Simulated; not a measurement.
## ZrIr (Pm-3m): a soft mode frozen in

Aim: this structure of ZrIr (Pm-3m) is to be tested for unstable modes, and one is followed downhill.

Method: DFT PBEsol, scalar-relativistic, plane waves, PAW; PAW set soft_1.

**1. Starting point**

The structure is cubic, space group Pm-3m (No. 221). The conventional cell has a = 3.267 Å, b = 3.267 Å, c = 3.267 Å, α = 90.00°, β = 90.00°, γ = 90.00°. Nearest to Zr lie 8 Ir at 2.83 Å. Ir has 8 Zr at 2.83 Å nearest. Farther neighbours are not listed.

**2. Phonons on a q mesh**

The cell comes from relaxations at this level that are not shown. Stability and thermal properties need the whole zone. Linear response on a 4×4×4 q mesh gives force constants as far as a supercell of that size would.

Contents of input.yaml:

```yaml
crystal:
  lattice:
    - [3.2669493626, 0.0, 0.0]
    - [0.0, 3.2669493626, 0.0]
    - [0.0, 0.0, 3.2669493626]
  atoms:
    - { symbol: Zr, position: [0.5, 0.5, 0.5] }
    - { symbol: Ir, position: [0.0, 0.0, 0.0] }
kpoints:
  mp_grid: { grid: [12, 12, 12] }
hamiltonian:
  xc: pbesol
  pseudopotentials: { kind: paw, paw: { folder: soft_1 }, xc_functional: pbe }
scf:
  occupations: { method: methfessel_paxton, width: 0.2 }
output:
  eigenvalues: true
phonons:
  method: dfpt
  qmesh: [4, 4, 4]
  temperatures: { t_max: 1000, t_step: 50 }
  qpath:
    path:
      - [[0.0, 0.0, 0.0], [0.0, 0.5, 0.0], [0.5, 0.5, 0.0], [0.0, 0.0, 0.0], [0.5, 0.5, 0.5], [0.0, 0.5, 0.0]]
      - [[0.5, 0.5, 0.5], [0.5, 0.5, 0.0]]
    npoints: 10
```

Launch:

```
dft run input.yaml --threads 4 --pin off --max-ram 10240MiB --backend cpu --events-out ev --progress --plain --runs-dir out
```

Numbers of over 12 decimals in the logs are rounded to 6 here.

The log of the run:

```text
Engine: dft, aarch64-unknown-linux-gnu
Pseudopotentials: kind: paw
Pseudopotential: Zr, paw, valence charge 12, recommended cutoff 420 eV (normal), soft_1/Zr.paw
Pseudopotential: Ir, paw, valence charge 17, recommended cutoff 420 eV (normal), soft_1/Ir.paw
Functional definition: PBEsol
  exchange = pbesol_x
  correlation = pbesol_c
Crystal: 2 atoms, lattice volume = 34.868 Å³
Basis set: ecut = 420 eV, 691 PW (Γ), exchange–correlation on 48×48×48 points (8 copies of the dense FFT grid, shifted against one another)
Bands: 19, of which v1, the nominal top of the filled ones, is band 15 counted from 1 (14 counted from 0)
Symmetry: 48 space group operations
k-points: 84 of 1728
Non-local potential: Zr, projectors of the file, l = 0: 3, l = 1: 2, l = 2: 2, l = 3: 1
Non-local potential: Ir, projectors of the file, l = 0: 3, l = 1: 2, l = 2: 2, l = 3: 1
PAW form: soft (Blöchl's): semilocal exchange-correlation on the pseudo side does not see the compensation charge
PAW frozen core: Zr, regenerated for the run's functional, and the local potential with it (the file was generated under x = pbe(κ = 0.804, μ = 0.219515), c = pbe(β = 0.066725))
PAW frozen core: Ir, regenerated for the run's functional, and the local potential with it (the file was generated under x = pbe(κ = 0.804, μ = 0.219515), c = pbe(β = 0.066725))
PAW one-centre angular grid: Zr, 590 points (default); XC on 64 Gauss nodes
PAW one-centre angular grid: Ir, 590 points (default); XC on 64 Gauss nodes
Initial density: superposition of atomic densities (chi_scale 0.1, normalization cell, long waves kept (reshape's long-wave potential 0.00 eV rms))
Initial wavefunctions: pseudopotential atomic-orbital guess
Functional: x = pbesol(κ = 0.804, μ = 0.123457), c = pbesol(β = 0.046)
SCF iter   1: F=—  HF=-15931.801079 eV  |F-HF|=—  |Δ(HF+E_count)|=         —  Δρ=1.30e-1  dr2=9.92e0  ethr=3.10e-3  ⟨swp⟩=4.2  Hψ=6246  notcnv=0
preconditioner: auto → none  [metal: Δε(μ)=0.001 eV  Ē_g=5.417 eV  σ=0.200 eV  W_gap=0.00  n_scr=6 (ndim 8)  ℏωp=22.7 eV  f_vac=0.000  D(μ)=3.00/eV (n_scr^D=32)  sad-step TF]
SCF iter   2: F=—  HF=-15931.172421 eV  |F-HF|=—  |Δ(HF+E_count)|=   6.29e-1  S|Δr|=    0.00e0  Δρ=8.49e-2  dr2=4.65e0  ethr=3.10e-3  ⟨swp⟩=2.0  Hψ=2532  notcnv=0  defer=2
SCF iter   3: F=—  HF=-15930.659817 eV  |F-HF|=—  |Δ(HF+E_count)|=   5.13e-1  S|Δr|=    0.00e0  Δρ=1.91e-2  dr2=2.50e-1  ethr=3.10e-3  ⟨swp⟩=2.0  Hψ=2488  notcnv=0  defer=2
SCF iter   4: F=—  HF=-15930.627108 eV  |F-HF|=—  |Δ(HF+E_count)|=   3.27e-2  S|Δr|=    0.00e0  Δρ=2.16e-3  dr2=3.05e-3  ethr=8.62e-4  ⟨swp⟩=1.0  Hψ=2255  notcnv=0  defer=2
SCF iter   5: F=—  HF=-15930.626626 eV  |F-HF|=—  |Δ(HF+E_count)|=   4.81e-4  S|Δr|=    0.00e0  Δρ=3.44e-4  dr2=2.67e-5  ethr=1.05e-5  ⟨swp⟩=2.2  Hψ=2452  notcnv=0  defer=2
SCF iter   6: F=—  HF=-15930.626622 eV  |F-HF|=—  |Δ(HF+E_count)|=   4.56e-6  S|Δr|=    0.00e0  Δρ=4.84e-5  dr2=4.46e-7  ethr=9.22e-8  ⟨swp⟩=2.0  Hψ=2730  notcnv=0  defer=2
SCF iter   7: F=—  HF=-15930.626617 eV  |F-HF|=—  |Δ(HF+E_count)|=   4.66e-6  S|Δr|=    0.00e0  Δρ=7.54e-6  dr2=8.43e-9  ethr=1.54e-9  ⟨swp⟩=2.0  Hψ=2844  notcnv=0  defer=2
SCF iter   8: F=—  HF=-15930.626617 eV  |F-HF|=—  |Δ(HF+E_count)|=  6.84e-10  S|Δr|=    0.00e0  Δρ=1.29e-6  dr2=5.91e-10  ethr=2.91e-11  ⟨swp⟩=2.2  Hψ=2255  notcnv=0  defer=2
SCF iter   9: F=—  HF=-15930.626617 eV  |F-HF|=—  |Δ(HF+E_count)|=  6.00e-11  S|Δr|=    0.00e0  Δρ=1.39e-7  dr2=1.09e-11  ethr=2.04e-12  ⟨swp⟩=2.6  Hψ=2684  notcnv=0  defer=2
SCF iter  10: F=-15930.626617 eV  HF=-15930.626617 eV  |F-HF|=5.46e-12  |Δ(HF+E_count)|=  5.46e-12  S|Δr|=    0.00e0  Δρ=8.09e-9  dr2=3.13e-14  ethr=1.00e-12  ⟨swp⟩=5.1  Hψ=5869  notcnv=0
SCF 1 converged in 10 iterations: F = -15930.626617 eV  dr2 = 3.13e-14
  greatest PAW one-centre occupation: 1.000 electrons in one spin orbital (limit 2), on the Ir atom at site 1 (counted from 0), in its partial waves of l = 0
phonons: the bands overlap, so this run is a metal and interpolates without the dipole-dipole term. If the crystal is really an insulator or semiconductor, its LO-TO splitting is missing
NSCF: frozen V_eff on 84 k-points
NSCF: frozen V_eff on 196 k-points
DFPT response loops at q = (0, 0, 0) (fractional): preconditioner auto → Kerker (q_TF=auto, 2.646 Å⁻¹) (partly filled bands, converged f_vac=0.000); β = 1.00, the filter's whole step (`scf.mixing.beta` (0.50) is not read by the response loops under this deck's `scf.mixing.preconditioner`; to damp them name `kerker` or `kerker_dos`, under which they read `scf.mixing.beta`, and type it under 1.00, their step now; both keys bind the ground state too); Broyden in place of MSR1
NSCF: frozen V_eff on 1176 k-points
DFPT response loops at q = (0, 0, 0.25) (fractional): mixed as the last ones told, above
NSCF: frozen V_eff on 686 k-points
DFPT response loops at q = (0, 0, -0.5) (fractional): mixed as the last ones told, above
NSCF: frozen V_eff on 2016 k-points
DFPT response loops at q = (0, 0.25, 0.25) (fractional): mixed as the last ones told, above
NSCF: frozen V_eff on 1176 k-points
DFPT response loops at q = (0, 0.25, -0.5) (fractional): mixed as the last ones told, above
NSCF: frozen V_eff on 686 k-points
DFPT response loops at q = (0, -0.5, -0.5) (fractional): mixed as the last ones told, above
NSCF: frozen V_eff on 1872 k-points
DFPT response loops at q = (0.25, 0.25, 0.25) (fractional): mixed as the last ones told, above
NSCF: frozen V_eff on 2016 k-points
DFPT response loops at q = (0.25, 0.25, -0.5) (fractional): mixed as the last ones told, above
NSCF: frozen V_eff on 1176 k-points
DFPT response loops at q = (0.25, -0.5, -0.5) (fractional): mixed as the last ones told, above
NSCF: frozen V_eff on 392 k-points
DFPT response loops at q = (-0.5, -0.5, -0.5) (fractional): mixed as the last ones told, above
SCF converged after 10 iterations
Stability not checked: this state was not tested for a lower state beside it, because cold or Methfessel-Paxton smearing, or corrected tetrahedra, fill the levels in a way that the test cannot read (fill_not_monotonic; see scf.lower_state_search)
Free energy (F): -15930.626617 eV
Harris-Foulkes:  -15930.626617 eV  (|F-HF|=5.46e-12)
Internal energy: -15930.624842 eV  (E = F + TS)
E sigma→0 (E₀):  -15930.626173 eV
Entropy (-TS):   -0.001775 eV (-0.888 meV/atom)
Fermi energy:    19.971467 eV
Step filling:    the computed levels leave a gap of 0.0005 eV = 0.0 smearing widths at the electron count; against every level under it full and every level over it empty, smearing changes F+E_penalty+E_count by -0.499 meV and its σ→0 estimate by -0.055 meV
--- Per-component energies (eV) ---
  E_band       = -207.595171
  E_kinetic    = 858.956768
  E_local      = -1897.021723  (includes V_loc(G=0)·N_el)
  E_nonlocal   = 269.477417
  E_hartree    = 690.148834
  E_xc         = -383.864806
  E_vxc        = -440.287683  (∫ρ·V_xc dr)
  E_paw        = -12040.156601  (= ΣΔE_a)
  E_vpaw       = -379.017957  (= ΣTr[D̂ρ^β])
  E_aug_tail   = 0.000333  (compensation charges beyond the density's cutoff)
  E_ewald      = -3428.596134
  E_core_change = 0.431069  (= ΣΔE_core)
  E_smearing   = -0.001775  (= −TS)
  E_closure    = 0.000000  (closes the sum)
  Σ components = -15930.626617   (vs F -15930.626617, Δ=0.00e0)
--- Band table (eV; the first three rows and the last of 84) ---
  k-point 0: bands = [... 11 lower, 17.4528, 17.4528, 17.4528, 21.3297, 21.3297, 24.4620, 24.4620, 24.4620]
  k-point 1: bands = [... 11 lower, 17.4361, 17.4361, 17.4925, 21.1572, 21.3889, 23.8913, 23.8913, 24.3620]
  k-point 2: bands = [... 11 lower, 17.3960, 17.3960, 17.6057, 20.6860, 21.5155, 22.8779, 22.8779, 24.0887]
  k-point 83: bands = [... 11 lower, 17.3712, 17.3712, 17.3712, 19.3325, 19.3325, 22.8807, 24.7595, 24.7595]
--- Phonons (Γ-DFPT): 2 representative perturbations + reference (Σ response iterations 6) ---
  ASR residual: 3.924e-5 → 0.000e0 eV/Å²; symmetrization residual: 2.809e-5 eV/Å²
  ASR residual per site (eV/Å²): 3.92e-5 7.52e-6
  Γ frequencies (cm⁻¹): 0.00 0.00 0.00 159.26 159.26 159.26
--- Phonons (arbitrary-q DFPT): 10 irreducible q on the 4×4×4 mesh ---
  q = [0.0000, 0.0000, 0.0000] (star 1, of the zone-centre solve; hermiticity 9.74e-6, symmetrization 7.65e-13): -0.00 0.00 0.00 159.26 159.26 159.26
  q = [0.0000, 0.0000, 0.2500] (star 6, 4 solved perturbations in 1848 linear systems a pass and spin channel, the states on 588 of 1728 k-point pairs; hermiticity 4.85e-6, symmetrization 1.36e-13): 48.53 48.53 72.56 147.08 147.08 168.39
  q = [0.0000, 0.0000, -0.5000] (star 3, 4 solved perturbations in 1078 linear systems a pass and spin channel, the states on 343 of 1728 k-point pairs; hermiticity 5.09e-14, symmetrization 1.59e-13): 61.14 61.14 93.02 122.70 122.70 229.38
  q = [0.0000, 0.2500, 0.2500] (star 12, 4 solved perturbations in 3108 linear systems a pass and spin channel, the states on 1008 of 1728 k-point pairs; hermiticity 3.50e-6, symmetrization 2.63e-13): -22.09 49.60 55.77 137.22 165.67 175.07
  q = [0.0000, 0.2500, -0.5000] (star 12, 6 solved perturbations on 588 of 1728 k-point pairs; hermiticity 1.62e-6, symmetrization 1.57e-14): -41.97 42.63 48.47 132.38 165.31 217.60
  q = [0.0000, -0.5000, -0.5000] (star 3, 4 solved perturbations in 1078 linear systems a pass and spin channel, the states on 343 of 1728 k-point pairs; hermiticity 2.75e-6, symmetrization 5.34e-14): -37.34 -37.34 -30.96 139.82 205.29 205.29
  q = [0.2500, 0.2500, 0.2500] (star 8, 2 solved perturbations on 936 of 1728 k-point pairs; hermiticity 4.46e-7, symmetrization 7.32e-13): -65.86 -34.96 -34.96 161.70 167.21 167.21
  q = [0.2500, 0.2500, -0.5000] (star 12, 4 solved perturbations in 3108 linear systems a pass and spin channel, the states on 1008 of 1728 k-point pairs; hermiticity 2.67e-6, symmetrization 2.03e-13): -50.35 26.10 50.87 158.27 162.26 208.96
  q = [0.2500, -0.5000, -0.5000] (star 6, 4 solved perturbations in 1848 linear systems a pass and spin channel, the states on 588 of 1728 k-point pairs; hermiticity 2.71e-6, symmetrization 3.85e-14): -44.61 42.29 42.29 164.71 202.21 202.21
  q = [-0.5000, -0.5000, -0.5000] (star 1, 2 solved perturbations on 196 of 1728 k-point pairs; hermiticity 1.11e-13, symmetrization 7.13e-13): 45.93 45.93 45.93 202.53 202.53 202.53
  sum rule: each row above includes the acoustic sum rule's correction from the zone centre's row sums; it moved no ω² by more than (0.34 cm⁻¹)²
  mesh force constants: q→R imaginary residual 2.47e-18; ASR residual 3.924e-5 → 0.000e0 eV/Å²; symmetrization residual 5.329e-15 eV/Å²
  interpolated dispersion: 62 rows × 6 modes
  density of states and harmonic sums: on the 20×20×20 q-mesh, interpolated from the force constants of a 4×4×4 supercell (no non-analytic term)
  largest difference from the sums on the solved wave vectors: F 8.33e-2 eV, S 9.69e-5 and C_V 1.76e-5 eV/K
  zero-point energy: 0.036462 eV/cell   skipped modes (ω ≤ 0): 300, of them read as no rigid motion or as one in doubt: 297 (1.060e0 modes/cell left out, lowest -65.91 cm⁻¹)   left out of the sums: 1.77e-1 of the cell's modes: C_V's classical limit lies that fraction below 3 k_B per atom; for a crystal, a wire or a layer, F and S can be off by more, and a phonons.interpolated_qmesh denser along its periods is the remedy for the sampling
```

It took 4.1 min on 4 threads of Arm Neoverse V2, shared host; peak memory 1.7 GiB; 16 min of CPU time.

The column dr2 measures how far the density is from self-consistency, as an energy; F and HF (Harris–Foulkes) agree once it is small.

Numbers from this step:

| Quantity | Value |
| --- | --- |
| volume per atom | 17.43 Å³ |
| gap on the k-mesh | 0 eV |
| sum-rule residual before enforcement | 3.92e-5 eV/Å² |
| lowest frequency on the path | -65.86 cm⁻¹ |
| point group | m-3m |
| highest frequency on the path or at a solved wavevector | 229.4 cm⁻¹ |
| highest optical mode at the zone centre (no LO-TO term) | 159.3 cm⁻¹ |
| lowest optical zone-centre mode | 159.3 cm⁻¹ |
| lowest mode on the q mesh (acoustic modes at Γ apart) | -65.86 cm⁻¹ |

Frequencies (cm⁻¹) solved at each irreducible wavevector; negative means imaginary. Frequencies by wavevector, by row:

| q in reciprocal lattice units | star | mode 1 | mode 2 | mode 3 | mode 4 | mode 5 | mode 6 |
| --- | --- | --- | --- | --- | --- | --- | --- |
| 0 0 0 | 1 | 0 | 0 | 0 | 159.3 | 159.3 | 159.3 |
| 0 0 0.25 | 6 | 48.5 | 48.5 | 72.6 | 147.1 | 147.1 | 168.4 |
| 0 0 -0.5 | 3 | 61.1 | 61.1 | 93 | 122.7 | 122.7 | 229.4 |
| 0 0.25 0.25 | 12 | -22.1 | 49.6 | 55.8 | 137.2 | 165.7 | 175.1 |
| 0 0.25 -0.5 | 12 | -42 | 42.6 | 48.5 | 132.4 | 165.3 | 217.6 |
| 0 -0.5 -0.5 | 3 | -37.3 | -37.3 | -31 | 139.8 | 205.3 | 205.3 |
| 0.25 0.25 0.25 | 8 | -65.9 | -35 | -35 | 161.7 | 167.2 | 167.2 |
| 0.25 0.25 -0.5 | 12 | -50.4 | 26.1 | 50.9 | 158.3 | 162.3 | 209 |
| 0.25 -0.5 -0.5 | 6 | -44.6 | 42.3 | 42.3 | 164.7 | 202.2 | 202.2 |
| -0.5 -0.5 -0.5 | 1 | 45.9 | 45.9 | 45.9 | 202.5 | 202.5 | 202.5 |

Interpolated from a 4×4×4 q mesh. The phonon branches at the labelled points (cm⁻¹):

| point | branch 1 | branch 2 | branch 3 | branch 4 | branch 5 | branch 6 |
| --- | --- | --- | --- | --- | --- | --- |
| Γ | 0 | 0 | 0 | 159 | 159 | 159 |
| halfway | 48 | 48 | 73 | 147 | 147 | 168 |
| X | 61 | 61 | 93 | 123 | 123 | 229 |
| halfway | -42 | 43 | 48 | 132 | 165 | 218 |
| M | -37 | -37 | -31 | 140 | 205 | 205 |
| halfway | -22 | 50 | 56 | 137 | 166 | 175 |
| Γ | 0 | 0 | 0 | 159 | 159 | 159 |
| halfway | -66 | -35 | -35 | 162 | 167 | 167 |
| R | 46 | 46 | 46 | 202 | 202 | 202 |
| halfway | -50 | 26 | 51 | 158 | 162 | 209 |
| X | 61 | 61 | 93 | 123 | 123 | 229 |
| jump to R | 46 | 46 | 46 | 202 | 202 | 202 |
| halfway | -45 | 42 | 42 | 165 | 202 | 202 |
| M | -37 | -37 | -31 | 140 | 205 | 205 |

The phonon branches as a text plot (rows in cm⁻¹):

```
    223 |      *****                                  ****
    211 |           ****                           ***          *
    199 |     *       * **                  *******       ******
    186 |    *       *    ***              **     *        *
    174 |   *       *      ****          **        *        *
    162 |**                  * **********           *        *
    149 |  **     **          ***  *   *             **       *
    137 |    **     **********      ***               **       **
    125 |      *****                                   ***
    113 |
    100 |
     88 |     ****                                      **
     76 |   **                 *    *                  *
     63 |      ****           * *    **                 **
     51 |  ****    *       ****              ************ ***
     39 | **        *     *    *   *        **  **   ***  *  *
     26 | *       * **   * **   **         *     ****
     14 |*                       *          *                 *
      2 |                         **
    -11 |            **          *  *                      *
    -23 |          *  * * *******    **  **       *   *        *
    -35 |              ****            **  *                *  **
    -47 |           ***                            ***       **
    -60 |                               ***
         Γ      X      M          Γ            R        X|R     M
```

Symmetry leaves 10 wavevectors to solve. The lowest mode among them, the acoustic zeros apart, lies at q = (0.25, 0.25, 0.25) and is imaginary, 65.9i cm⁻¹, so the energy falls along it.

**3. The mode frozen in, largest atomic shift 0 Å**

The mode followed lies at q = (0.25, 0.25, -0.5) with frequency 50.4i cm⁻¹, one of the unstable modes though not the softest. At small amplitude the distorted cell has space group no. 63 by a symmetry search on the positions. The undistorted cell that holds it gives the zero of energy on the same k mesh.

System of this step: ZrIr. Symmetry: Pm-3m, No. 221, cubic system. Conventional cell: a = 3.267 Å, b = 3.267 Å, c = 3.267 Å, α = 90.00°, β = 90.00°, γ = 90.00°. Nearest to Zr lie 8 Ir at 2.83 Å. Nearest to Ir lie 8 Zr at 2.83 Å. Farther neighbours are not listed.

Contents of input.yaml:

```yaml
crystal:
  lattice:
    - [-3.2669493626, 3.2669493626, 0.0]
    - [-3.2669493626, -3.2669493626, -3.2669493626]
    - [-3.2669493626, -3.2669493626, 3.2669493626]
  atoms:
    - { symbol: Zr, position: [0.5, 0.25, 0.75] }
    - { symbol: Zr, position: [0.0, 0.0, 0.5] }
    - { symbol: Zr, position: [0.5, 0.75, 0.25] }
    - { symbol: Zr, position: [0.0, 0.5, 0.0] }
    - { symbol: Ir, position: [0.5, 0.75, 0.75] }
    - { symbol: Ir, position: [0.0, 0.5, 0.5] }
    - { symbol: Ir, position: [0.5, 0.25, 0.25] }
    - { symbol: Ir, position: [0.0, 0.0, 0.0] }
kpoints:
  mp_grid: { grid: [8, 8, 8] }
hamiltonian:
  xc: pbesol
  pseudopotentials: { kind: paw, paw: { folder: soft_1 }, xc_functional: pbe }
scf:
  occupations: { method: methfessel_paxton, width: 0.2 }
output:
  forces: true
  stress: true
  eigenvalues: true
```

The log of the run:

```text
[...]
Crystal: 8 atoms, lattice volume = 139.472 Å³
Basis set: ecut = 420 eV, 2715 PW (Γ), exchange–correlation on 64×80×80 points (8 copies of the dense FFT grid, shifted against one another)
Bands: 70, of which v1, the nominal top of the filled ones, is band 58 counted from 1 (57 counted from 0)
Symmetry: 32 space group operations
[...]
k-points: 105 of 512
[...]
k-point 0: bands = [... 54 lower, 19.2671, 19.5108, 19.5749, 19.5749, 20.5932, 20.5932, 20.6841, 20.6843, ... 8 higher]
  k-point 1: bands = [... 54 lower, 19.1058, 19.3926, 19.9353, 19.9784, 20.5035, 20.5381, 20.6172, 20.7097, ... 8 higher]
  k-point 2: bands = [... 54 lower, 18.6684, 18.9391, 20.2288, 20.3909, 20.5106, 20.5201, 20.5871, 20.7240, ... 8 higher]
  k-point 104: bands = [... 54 lower, 18.2346, 18.2346, 18.4681, 18.4681, 19.5750, 19.5750, 19.8552, 19.8552, ... 8 higher]
[key lines of the parts left out:]
SCF converged after 8 iterations
Free energy (F): -63722.501925 eV
Fermi energy:    19.932776 eV
P = ⅓ Tr σ = 0.3239 GPa (3.239 kbar)
```

Run time: 13 s. Hardware: 4 threads; peak memory 0.98 GiB.

Numbers from this step:

| Item | Value |
| --- | --- |
| pressure | 0.3239 GPa |
| energy from the undistorted cell | 0 meV/atom |

The run ends at a pressure of 0.32 GPa.

**4. The mode frozen in, largest atomic shift 0.14 Å**

The atoms are moved along the unstable eigenvector, the largest shift by 0.14 Å, with the cell fixed.

input.yaml, the sections that differ from step 3:

```yaml
crystal:
  lattice:
    - [-3.2669493626, 3.2669493626, 0.0]
    - [-3.2669493626, -3.2669493626, -3.2669493626]
    - [-3.2669493626, -3.2669493626, 3.2669493626]
  atoms:
    - { symbol: Zr, position: [0.5, 0.2552968338, 0.7447031662] }
    - { symbol: Zr, position: [0.0, -0.0052968338, 0.5052968338] }
    - { symbol: Zr, position: [0.5, 0.7447031662, 0.2552968338] }
    - { symbol: Zr, position: [0.0, 0.5052968338, -0.0052968338] }
    - { symbol: Ir, position: [0.5, 0.765150977, 0.765150977] }
    - { symbol: Ir, position: [0.0, 0.484849023, 0.484849023] }
    - { symbol: Ir, position: [0.5, 0.234849023, 0.234849023] }
    - { symbol: Ir, position: [0.0, 0.015150977, 0.015150977] }
# kpoints, hamiltonian, scf, output: as in step 3
```

The log of the run:

```text
[...]
Crystal: 8 atoms, lattice volume = 139.472 Å³
Basis set: ecut = 420 eV, 2715 PW (Γ), exchange–correlation on 64×80×80 points (8 copies of the dense FFT grid, shifted against one another)
Bands: 70, of which v1, the nominal top of the filled ones, is band 58 counted from 1 (57 counted from 0)
Symmetry: 8 space group operations
[...]
k-points: 105 of 512
[...]
k-point 0: bands = [... 54 lower, 19.0707, 19.3392, 19.4334, 19.5458, 20.4460, 20.6861, 20.7594, 20.8751, ... 8 higher]
  k-point 1: bands = [... 54 lower, 18.9498, 19.4281, 19.7186, 19.8350, 20.4414, 20.5054, 20.7106, 20.8581, ... 8 higher]
  k-point 2: bands = [... 54 lower, 18.5837, 18.9942, 20.0433, 20.2898, 20.3331, 20.4601, 20.6415, 20.7636, ... 8 higher]
  k-point 104: bands = [... 54 lower, 18.3404, 18.3404, 18.5706, 18.5706, 19.4228, 19.4228, 19.8362, 19.8362, ... 8 higher]
[key lines of the parts left out:]
SCF converged after 8 iterations
Free energy (F): -63722.529631 eV
Fermi energy:    19.861761 eV
P = ⅓ Tr σ = 0.9026 GPa (9.026 kbar)
```

It took 14 s on 4 threads; peak memory 0.99 GiB.

Numbers from this step:

* pressure: 0.9026 GPa
* energy from the undistorted cell: -3.701 meV/atom

The energy, extrapolated to zero smearing, is -3.70 meV/atom against the undistorted cell.

The run ends at a pressure of 0.90 GPa, with forces up to 0.31 eV/Å.

[end of part 1 of 3]

[Logs are printed without paths, hosts, clocks, repeated set-up lines and the standing remarks that a program may print on its own settings, such as how far it seeks lower states.]

[Hosts, paths, dates, database ids (printed as entryN), source tags and the programs' standing remarks are cut or masked in the printed files.]
